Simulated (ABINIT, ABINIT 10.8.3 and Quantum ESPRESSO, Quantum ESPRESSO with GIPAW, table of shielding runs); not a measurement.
**Shieldings in TlBr in space group Pm-3m from a nuclear dipole's orbital moment**

Aim: the absolute shielding of each site of TlBr in space group Pm-3m by linear response (GIPAW) and by the converse method, at several levels.

Program: ABINIT 10.8.3 and Quantum ESPRESSO with GIPAW. Level of theory: DFT, plane-wave PAW; levels as the steps name them. Results are calculated unless marked as measured.

Most raw output is cut from this account.

## (1) The structure

Symmetry: Pm-3m, No. 221, cubic system. The conventional cell has a = 3.980 Å, b = 3.980 Å, c = 3.980 Å, α = 90.00°, β = 90.00°, γ = 90.00°. Tl has 8 Br at 3.45 Å nearest. Nearest to Br lie 8 Tl at 3.45 Å. Farther neighbours and most contacts between anions are not listed.

## (2) GIPAW: ground state

GIPAW goes first: it uses the crystal's symmetry and gives all sites in one run.

A patched development version of Quantum ESPRESSO; PAW files made with ld1.x from the pslibrary 1.0.0 recipes.

The input, scf.in:

```
&control
  calculation = 'scf'
  prefix = 'x'
  outdir = './tmp/'
  pseudo_dir = './'
/
&system
  ibrav = 0
  nat = 2
  ntyp = 2
  ecutwfc = 65
  ecutrho = 390
  nbnd = 17
/
&electrons
  conv_thr = 1.0d-10
  mixing_beta = 0.7
  electron_maxstep = 100
/
ATOMIC_SPECIES
  Tl 204.380 Tl.pbe-dn-kjpaw_psl.1.0.0-gipaw.UPF
  Br 79.904 Br.pbe-dn-kjpaw_psl.1.0.0-gipaw.UPF
CELL_PARAMETERS angstrom
  3.98000000 0.00000000 0.00000000
  0.00000000 3.98000000 0.00000000
  0.00000000 0.00000000 3.98000000
ATOMIC_POSITIONS crystal
  Tl 0.00000000 0.00000000 0.00000000
  Br 0.50000000 0.50000000 0.50000000
K_POINTS automatic
  4 4 4 0 0 0
```

The run is started by

```
$ mpirun -np 4 pw.x -nk 4 -in scf.in > scf.out
```

It took 6.6 s on 4 MPI ranks of Arm Neoverse V2, shared host; peak memory 0.46 GiB; 26 s of CPU time.

## (3) GIPAW: response

The input, nmr.in:

```
&inputgipaw
  job = 'nmr'
  prefix = 'x'
  tmp_dir = './tmp/'
  restart_mode = 'from_scratch'
  verbosity = 'low'
  q_gipaw = 0.01
  spline_ps = .true.
  conv_threshold = 1.0d-14
  use_nmr_macroscopic_shape = .false.
  pawproj(1) = .true.
  pawproj(2) = .true.
/
```

The run is started by

```
$ mpirun -np 4 gipaw.x -in nmr.in > nmr.out
```

Wall time 56 s (4 MPI ranks); peak memory 0.35 GiB.

## (4) Converse method: dipole on Tl1; PBE, zora 0, 18 Ha, 4×4×4 (shifted)

A nuclear dipole of one atomic unit is put on one atom. The ground state with the dipole is followed by the k-derivatives of the wave functions, and the induced orbital moment, with its sign turned, is the shielding tensor applied to the dipole's direction; the site's symmetry gives the rest. The dipole breaks time reversal, so the whole zone is sampled. JTH 2.0 datasets hold the cores' Lamb term.

The input, run.abi:

```
ndtset 2
acell 3*1.0 Angstrom
rprim
  3.98000000 0.00000000 0.00000000
  0.00000000 3.98000000 0.00000000
  0.00000000 0.00000000 3.98000000
natom 2
ntypat 2
znucl 81 35
typat 1 2
xred
  0.00000000 0.00000000 0.00000000
  0.50000000 0.50000000 0.50000000
pseudos "Tl_PBE_JTH.xml, Br_PBE_JTH.xml"
ecut 18
pawecutdg 36
pawovlp -1
kptopt 3
ngkpt 4 4 4
nshiftk 1
shiftk 0.5 0.5 0.5
nband 10
occopt 1
nsym 1
symmorphi 0
istwfk *1
chkprim 0
chksymbreak 0
chksymtnons 0
optforces 0
optstress 0
pawcpxocc 2
usexcnhat 0
paral_atom 0
paral_kgb 0
prtden 0
prteig 0
prtebands 0
prtgsr 0
natnd 1
iatnd 1
atndlist 1 0 0
tolvrs1 1d-14
nstep1 50
rfddk2 1
rfdir2 1 1 1
iscf2 -3
getwfk2 -1
orbmag2 2
tolwfr2 1d-18
nstep2 30
prtwf2 0
```

The run is started by

```
$ abinit run.abi > log
```

Along the dipole the shielding is 9008.5 ppm. The Chern vector, which should vanish, has length 6.6e-06. In mesh series on salts like this, lengths over 2.5e-7 went with errors from several ppm on light ions to many hundreds on heavy ones, so the run counts as not converged.

## (5) Converse method: dipole on Tl1; PBE, zora 3, 18 Ha, 4×4×4 (shifted)

Against a zora 0 run on the same mesh, two-component wave functions with spin-orbit coupling and the ZORA dipole terms are switched on, to see what they add.

run.abi: that of step 4 with these lines changed.

```diff
@@ -21,4 +21,6 @@
 shiftk 0.5 0.5 0.5
-nband 10
+nband 20
 occopt 1
+zora 3
+nspinor 2
 nsym 1
```

The run is started by

```
$ abinit run.abi > log
```

Along the dipole the shielding is 9717.4 ppm. The Chern vector, which should vanish, has length 1.8e-05. In mesh series on salts like this, lengths over 2.5e-7 went with errors from several ppm on light ions to many hundreds on heavy ones, so the run counts as not converged.

## (6) Converse method: dipole on Tl1; PBE, zora 0, 18 Ha, 3×3×3 (shifted)

Against the first converse run the mesh is changed, to see how fast the orbital moment converges.

run.abi: that of step 5 with these lines changed.

```diff
@@ -18,9 +18,7 @@
 kptopt 3
-ngkpt 4 4 4
+ngkpt 3 3 3
 nshiftk 1
 shiftk 0.5 0.5 0.5
-nband 20
+nband 10
 occopt 1
-zora 3
-nspinor 2
 nsym 1
```

The run is started by

```
$ abinit run.abi > log
```

Along the dipole the shielding is 9310.8 ppm. The Chern vector, which should vanish, has length 1.2e-05. In mesh series on salts like this, lengths over 2.5e-7 went with errors from several ppm on light ions to many hundreds on heavy ones, so the run counts as not converged.

## (7) Cost against result

The runs with the dipole on the other atom differ from those above in iatnd alone.

| level | dipole on | shielding along it (ppm) | Chern vector |
| --- | --- | --- | --- |
| PBE, zora 0, 18 Ha, 4×4×4 (shifted) | Tl1 | 9008.5 | 6.6e-06 |
| PBE, zora 0, 18 Ha, 4×4×4 (shifted) | Br2 | 2486.9 | 2.8e-05 |
| PBE, zora 3, 18 Ha, 4×4×4 (shifted) | Tl1 | 9717.4 | 1.8e-05 |
| PBE, zora 3, 18 Ha, 4×4×4 (shifted) | Br2 | 2437.4 | 2.5e-05 |
| PBE, zora 0, 18 Ha, 3×3×3 (shifted) | Tl1 | 9310.8 | 1.2e-05 |
| PBE, zora 0, 18 Ha, 3×3×3 (shifted) | Br2 | 3931.9 | 7.3e-05 |

Isotropic shieldings in ppm, all without the macroscopic shape term. Core time is summed over the runs of a row, on shared hosts.

| method | functional | relativity | cutoff | mesh | core time | σ Tl1 | σ Br2 |
| --- | --- | --- | --- | --- | --- | --- | --- |
| GIPAW (in doubt) | PBE | scalar | 65 Ry | 4×4×4 | 4.2 min | 9007.9 | 320.9 |
| converse (too coarse for a site) | PBE | zora 0 | 18 Ha | 4×4×4, shifted | – | 9008.5 | 2486.8 |
| converse (too coarse for a site) | PBE | zora 3 | 18 Ha | 4×4×4, shifted | – | 9717.5 | 2437.4 |
| converse (too coarse for a site) | PBE | zora 0 | 18 Ha | 3×3×3, shifted | – | 9310.8 | 3931.9 |

## (8) Outcome

| Item | Value |
| --- | --- |
| σ_iso of 205Tl (Tl1), GIPAW, in doubt | 9007.9 ppm |
| σ_iso of 205Tl (Tl1), converse, zora 0, not converged | 9008.5 ppm |
| σ_iso of 81Br (Br2), GIPAW, in doubt | 320.9 ppm |
| σ_iso of 81Br (Br2), converse, zora 0, not converged | 2486.8 ppm |

In words: On the finest mesh the Chern vector is over 2.5e-7 for the dipole on Br2 and Tl1, so the converse value there is not converged with mesh or cutoff. The converse values lie +0.6 ppm (Tl1) and +2165.9 ppm (Br2) from GIPAW's, which are in doubt themselves. The two sets of PAW files freeze different cores on Br2 (2721 against 3103 ppm), so valence and core share the total differently. GIPAW's own mesh and cutoff were not varied. From mesh 3×3×3, shifted to 4×4×4, shifted the converse values move by -302.3 ppm (Tl1) and -1445.0 ppm (Br2). Going from zora 0 to zora 3 on the same mesh moves Tl1 by +709.0 ppm and Br2 by -49.4 ppm. These runs aren't converged for every site and their mesh errors needn't cancel: the change is no larger than three times the last mesh step on Tl1 and Br2, so there it can't be told from mesh error. That step holds the scalar ZORA dipole terms as well as spin-orbit coupling, for the valence alone: the frozen cores keep their Lamb term, so their own relativistic and spin response, hundreds to thousands of ppm on an atom as heavy as Tl, is missing. The spin response has no exchange-correlation kernel (nspden 1). The GIPAW run fails our soundness test (its mesh may be too coarse for these ions, by the f-sum rule or their weight), so its values are no yardstick here and agreement or difference proves little. GIPAW's log warns of levels that differ between two diagonalisations, on empty bands alone, which the response doesn't use. pw.x replaced augmentation functions and says that this moves results, a possible part of the difference between the programs. This build of gipaw.x prints that it isn't audited and that its numbers are no references by themselves. Atoms are fixed at the given structure, with no thermal motion. The shape term of a sphere, left out, would add about 31 ppm to every shielding, by GIPAW's valence susceptibility.

[Logs are printed without paths, hosts, clocks, repeated set-up lines and the standing remarks that a program may print on its own settings, such as how far it seeks lower states.]

[Hosts, paths, dates, database ids (printed as entryN), source tags and the programs' standing remarks are cut or masked in the printed files.]

[This study's Quantum ESPRESSO runs used a patched development version (8.0dev).]
